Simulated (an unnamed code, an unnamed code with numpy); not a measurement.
## CuI: gap against pressure, fitted and tested on a withheld row

System: CuI, 2 Cu and 2 I in the cell, space group P6_3mc. Cell as run: a = 4.131, b = 4.131, c = 6.812 Å, angles 90.0, 90.0, 120.0°, 4 atoms. From the study “CuI: band edges against volume”.

Method: DFT LDA, scalar-relativistic, plane waves, PAW (unnamed code). Settings shared by all rows: cutoff 420 eV, 9×9×4 k-mesh. A parabola through the 4 points from -2.8 to 4.1 GPa with the conduction minimum at Γ gives a gap of 1.27 eV and a slope of 55 meV/GPa at zero pressure. Semilocal functionals usually give gaps that are too small, and light masses that are too light along with them. Spin–orbit coupling is left out, which can shift and split bands of the heavier elements.

Computed values, one withheld:

| pressure (GPa) | gap (eV) |
| --- | --- |
| -2.83 | 1.0962 |
| -1.54 | 1.1792 |
| 1.85 | ? |
| 4.08 | 1.4646 |
| 7.76 | 1.6075 |
| 13.8 | 1.7935 |

Fit the rows given and predict the gap at pressure = 1.85 GPa.

**Law.** While the same band edges bound the gap, it moves smoothly with the deformation; a parabola in x, the pressure holds the slope and its change. In symbols, E_g = c0 + c1 x + c2 x², with gap in eV.

**Fit.** Least squares on 5 rows gives c0 = 1.26086, c1 = 0.053774 and c2 = -0.0011058.

| pressure (GPa) | computed | fit | computed − fit |
| --- | --- | --- | --- |
| -2.83 | 1.0962 | 1.09982 | -0.00362 |
| -1.54 | 1.1792 | 1.17543 | 0.00377 |
| 4.08 | 1.4646 | 1.46185 | 0.00275 |
| 7.76 | 1.6075 | 1.61156 | -0.00406 |
| 13.8 | 1.7935 | 1.79235 | 0.00115 |

The slope at x = 0 is 0.0538 eV per GPa.

**Prediction.** At pressure = 1.85 GPa the law predicts 1.35656 eV. The computed value is 1.3634 eV, 0.00684 above the prediction (0.5 % of it). The row lies between fitted rows, so this is an interpolation. The miss is 2.1 times the rms residual of the fit, 0.00325.

Measured cost of this study's runs, whether or not they are used above (unnamed code, LDA, CuI, 4 atoms, cutoff 420 eV), all on 4 threads of Arm Neoverse V2, shared host:

| run | k-mesh | dense mesh | runs | wall time |
| --- | --- | --- | --- | --- |
| SCF | 6×6×4 | – | 1 | 2.3 s |
| cell relaxation | 9×9×4 | – | 9 | 8.2 to 23 s each |
| SCF, dense-mesh levels and bands, from a saved state | 9×9×4 | 12×12×6 | 6 | 11 to 13 s each |
| SCF and states at listed k-points, from a saved state | 9×9×4 | – | 14 | 4.3 to 18 s each |

[Hosts, paths, dates, database ids (printed as entryN), source tags and the programs' standing remarks are cut or masked in the printed files.]
